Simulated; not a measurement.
# V_Zn in ZnS (F-43m), charge 0, part 2 of 2

One charge state (0) of a vacancy in ZnS (F-43m), run in a cell of 54 host atoms with 1 Zn taken out.

Plane-wave PAW DFT, r2SCAN; relaxation and single points of a defect supercell.

So far: The structure; Geometry, r2SCAN.

### 3. Single point

Level of this step: plane-wave PAW DFT, r2SCAN; single point of a neutral defect supercell on the structure relaxed with r2SCAN; PAW set soft_1.

The relaxed structure is kept and the sampling changed to a 2×2×2 shifted mesh. This run also reports how far each state near the gap is spread.

The sampling is now a 2×2×2 shifted mesh.

q0.point/input.yaml

```yaml
crystal:
  checkpoint: "../q0.relax_smeared.run"
  host: checkpoint
basis:
  ecutwfc: 500
  xc_grid: 2
hamiltonian:
  xc: r2scan
  pseudopotentials: { kind: paw, paw: { folder: soft_1 } }
kpoints:
  mp_grid: { grid: [2, 2, 2], shift: [0.5, 0.5, 0.5] }
scf:
  occupations: { method: fermi_dirac, width: 0.01 }
  max_iter: 100
output:
  forces: true
  eigenvalues: true
  charged_corrections:
    epsilon: 6.09
    static_epsilon: 9.21
    defect_position: [0.666667, 0.333333, 0.666667]
  eigenstates: { localisation: true }
  populations: true
  band_densities: [{ bands: [v1, v1] }, { bands: [c1, c1] }]
  write_density: true
  write_potential: true
  volumetric_format: npy
checkpoint:
  read: "../q0.relax_smeared.run"
  write: "../q0.point.run"
  compress: false
  write_wavefunctions: false
  write_every: 100000
```

The run is started by

```
$ dft run input.yaml --threads 4 --pin off --max-ram 15073MiB --backend cpu --events-out ev --progress --plain --runs-dir out
```

Numbers of over 12 decimals in the logs are rounded to 6 here.

The program printed:

```text
[...]
crystal.checkpoint: the structure is that of <dir>, a `relax` run, at its step 7: its result, under r2scan at a charge of 0 e; 53 atoms read, 0 with a starting moment; crystal.structure_sha256 for this input is
[...]
Crystal: 53 atoms, lattice volume = 1155.207 Å³
Basis set: ecut = 500 eV, 29363 PW (Γ), exchange–correlation on 180×180×180 points (8 copies of the dense FFT grid, shifted against one another)
Bands: 290, of which v1, the nominal top of the filled ones, is band 237 counted from 1 (236 counted from 0)
Symmetry: 1 space group operations
[...]
k-points: 4 of 8 (time reversal used)
[...]
Stability of the state it starts from, as read at its close in the unpolarized treatment: not read negative (Ritz values of 1 − χ₀K, real part plus size of imaginary part, from 0.98 to 1.0, by its mixing steps under no symmetry)
[...]
SCF iter  23: F=-110970.841824 eV  HF=-110970.841824 eV  |F-HF|=3.66e-8  |Δ(HF+E_count)|=   1.52e-8  Δρ=1.21e-6  dr2=4.37e-8  dr2_τ=1.97e-10  ethr=2.11e-11  ⟨swp⟩=21.8  Hψ=11171  notcnv=0
SCF 1 converged in 23 iterations: F = -110970.841824 eV  dr2 = 4.37e-8
[...]
SCF converged after 23 iterations
Free energy (F): -110970.841824 eV
[...]
Internal energy: -110970.824108 eV  (E = F + TS)
E sigma→0 (E₀):  -110970.832966 eV
Entropy (-TS):   -0.017716 eV (-0.334 meV/atom)
Fermi energy:    4.232854 eV
[...]
--- Forces (eV/Å), atoms counted from 1 ---
  atom   1  Zn     0.02074198     0.01829333     0.01914667
  atom   2  S     -0.01402695     0.01436920    -0.01294941
  [... 2 atoms left out ...]
  atom   5  Zn     0.02791723     0.03466405    -0.00647626
  [... 16 atoms left out ...]
  atom  22  S     -0.03580731    -0.03560342    -0.03761752
  [... 1 atom left out ...]
  atom  24  S     -0.03927260    -0.03811104     0.00400444
  atom  25  Zn     0.03665134    -0.00799326     0.02964447
  [... 2 atoms left out ...]
  atom  28  S     -0.04254677     0.00801182    -0.04275222
  atom  29  Zn     0.14328305    -0.02038232    -0.01948745
  [... 7 atoms left out ...]
  atom  37  Zn    -0.00557845     0.03700923     0.02802843
  [... 2 atoms left out ...]
  atom  40  S      0.00525460    -0.04100683    -0.04102241
  atom  41  Zn    -0.01946282     0.14397911    -0.02055363
  [... 3 atoms left out ...]
  atom  45  Zn    -0.02025028    -0.02170901     0.14394878
  [... 8 atoms left out ...]
  max |Σ_I F_I| component: 8.24e-4 eV/Å
--- Band table (eV) ---
[...]
[... further k-points left out ...]
--- Löwdin populations: 53 sites ---
  site symbol       q [e]
     0     Zn     10.6962
     1      S      7.0669
  [... 2 atoms left out ...]
     4     Zn     10.6859
  [... 16 atoms left out ...]
    21      S      7.0208
  [... 1 atom left out ...]
    23      S      6.9706
    24     Zn     10.6859
  [... 2 atoms left out ...]
    27      S      6.9702
    28     Zn     10.6928
  [... 7 atoms left out ...]
    36     Zn     10.6860
  [... 2 atoms left out ...]
    39      S      6.9704
    40     Zn     10.6928
  [... 3 atoms left out ...]
    44     Zn     10.6927
  [... 8 atoms left out ...]
  spilling = 0.009920 (of n_electrons = 474.000000)
--- Band densities, each state counted as filled ---
  window                                       electrons  max residual (eV)  cut levels
  bands: [v1, v1]                               2.000000             3.3e-6           1
  bands: [c1, c1]                               2.000000             3.3e-6           1
```

Elapsed: 4.9 min, on 4 threads of Arm Neoverse V2, shared host; peak memory 7.4 GiB.

Under r2SCAN at a 2×2×2 shifted mesh the largest force component on this structure is 0.14 eV/Å, so it isn't at rest in these settings.

From eigenstates.tsv, first k-point; energies on the run's zero. The participation number counts the atoms that a state is spread over, of 53; bands count from 0.

```tsv
spin	band	energy (eV)	occupation	participation	largest share on	share
both	230	3.662	2.00	32.5	S24	0.05
both	231	3.765	2.00	30.3	S46	0.07
both	232	3.765	2.00	30.3	S22	0.07
both	233	4.012	2.00	22.0	S28	0.13
both	234	4.012	2.00	22.0	S40	0.14
both	235	4.090	2.00	4.4	S22	0.45
both	236	4.304	0.00	12.4	S24	0.22
both	237	4.304	0.00	12.4	S28	0.21
both	238	7.062	0.00	50.5	Zn1	0.03
both	239	7.953	0.00	39.1	Zn3	0.03
both	240	8.094	0.00	31.9	Zn21	0.08
```

Löwdin populations of the atoms near the centre, and their excess over far atoms of the same element, which can also hold differences between inequivalent host sites (the log counts sites from 0):

```tsv
atom	distance from the centre (Å)	electrons	excess
S22	2.41	7.021	-0.075
S24	2.59	6.971	-0.125
S40	2.60	6.970	-0.126
S28	2.60	6.970	-0.126
Zn41	3.86	10.693	-0.002
Zn29	3.86	10.693	-0.002
Zn45	3.87	10.693	-0.002
Zn37	3.91	10.686	-0.009
```

Valence density in the ac plane at fractional y = 0.333, through the centre, with atoms of Zn within 0.45 Å of it. It is the smooth field of the valence electrons, not physical close to the nuclei.

Ten steps, logarithmic in the rise over the least value, from '0' (0 e/Å³) to '9' (25 e/Å³), each cell a mean:
```
973111111269741112113687311111126
332112222123321122221233211222212
111112222211110112221111001123221
000001122210000001111100000112221
000000011110000000000000000001111
100000001111000000000000000000111
420000001354200000000000000000245
962100001489731000000000000000259
974111111269842111100000000011136
332112222123432122221000000122222
111111222211111122222100000122221
100001122210000011222100000012221
100000011110000001121100000001121
100000001221000000112210000000122
420000002454200000125652000001246
962100012599621000126996210001259
973111111268731111112686311111136
332112222123321122221122211222212
111011222211111112222110001122221
000001122210000011222100000112221
000000011110000000111100000001111
100000001211000000012110000000121
420000002454200000124652000000246
962100012599621111125996210001259
```
Columns run along a (11.8 Å), rows up along c (11.8 Å). Atoms in or near the plane, at fractional coordinates: Zn at (0.00, 0.00), Zn at (0.00, 0.33), Zn at (0.00, 0.66), Zn at (0.34, 0.00), Zn at (0.33, 0.33), Zn at (0.34, 0.66), Zn at (0.66, 0.00), Zn at (0.66, 0.34).

Electrostatic potential energy in the ac plane at fractional y = 0.333, through the centre, with atoms of Zn within 0.45 Å of it. With pseudopotentials it is smooth inside the atoms' cores, unlike the true potential.

Ten even steps from '0' (-58 eV) to '9' (11 eV), each cell a mean:
```
004899998620048998886201489999862
546898778875458987788755689877887
988998767899889998788999999976789
999999987899999999989999999998789
999999999999999999999999999999999
899999998888999999999999999999888
479999997434789999999999999999742
026999998300169999999999999999730
004899999720037999999999999999862
546898778875457888789999999988887
988998767899889987678999999987789
999999987899999999878999999998889
999999999999999999989999999999989
899999998778999999987789999999877
479999997324799999862136999999632
026999997300269999972002699999720
014899998620048999986201589999862
556898778875468987788865789877887
989998767899889987678999999976789
999999987899999999878999999998789
999999999999999999999999999999999
899999998888999999987889999999878
479999997324799999963247999999632
026999997300269999972002799999720
```
Columns run along a (11.8 Å; values clipped at the 3rd and 97th percentile), rows up along c (11.8 Å). Atoms in or near the plane, at fractional coordinates: Zn at (0.00, 0.00), Zn at (0.00, 0.33), Zn at (0.00, 0.66), Zn at (0.34, 0.00), Zn at (0.33, 0.33), Zn at (0.34, 0.66), Zn at (0.66, 0.00), Zn at (0.66, 0.34).

From the caveats of place-levels on the r2SCAN run of this state at a 2×2×2 shifted mesh, each cut to its opening words:

- charge 0: its alignment with the host at atomic sites is doubtful: the mean over the far sites moves by -0.1059 eV from their farther parts to their nearer, more than [...]

### 4. Outcome

```
charge                                                                 : 0
total moment                                                           : none, the run has no spin polarisation
energy over the lowest state of this charge, uncorrected               : 0.15 eV
energy gained in the first finished relaxation of this state as set up : 0.77 eV, from the randomly displaced start
largest displacement from the ideal sites                              : 0.19 Å
atoms nearest to the centre                                            : S 2.41, S 2.59, S 2.60, S 2.60, Zn 3.86, Zn 3.86, Zn 3.87, Zn 3.91, Zn 3.91, Zn 3.91, Zn 3.91, Zn 3.91, Zn 3.92 Å
states at the filling edge                                             : filled in part
```

At charge 0 the cell relaxes by 0.77 eV from its start (a figure that depends in part on that start) in its first finished relaxation; after the last one (r2SCAN) atoms stand up to 0.19 Å from the ideal sites. place-levels (r2SCAN) holds charge 0 at 2 μB (lowest) and 0 μB (0.15 eV over the lowest), and puts (+1/0) at -0.19 eV and (0/−1) at 0.37 eV above the valence top, with a gap of 2.30 eV. Another run of this charge, with another spin or start, lies 0.15 eV lower under r2SCAN at a 2×2×2 shifted mesh, a margin that sampling or further relaxation can turn. The energy fell by 0.771 eV from the randomly displaced start; against the sites as typed, S28 ends farthest off, by 0.19 Å, once the mean shift is taken out. Under r2SCAN at a 2×2×2 shifted mesh, some levels at the filling edge are filled in part, under a smearing of 0.01 eV. Fixed occupations did not converge here, and a width of 0.01 eV did. Limits: r2SCAN makes the gap too small and tends to spread out bound carriers; force components of up to 0.14 eV/Å remain in a run at the final settings.

[Logs are printed without paths, hosts, clocks, repeated set-up lines and the standing remarks that a program may print on its own settings, such as how far it seeks lower states.]

[Hosts, paths, dates, database ids (printed as entryN), source tags and the programs' standing remarks are cut or masked in the printed files.]

[A defect's name tells the site on which it was built; relaxed atoms can leave that site.]

[For some hosts the program warned that the k-mesh of the response run may be too coarse for force constants and the static dielectric constant; such warnings are not shown here.]
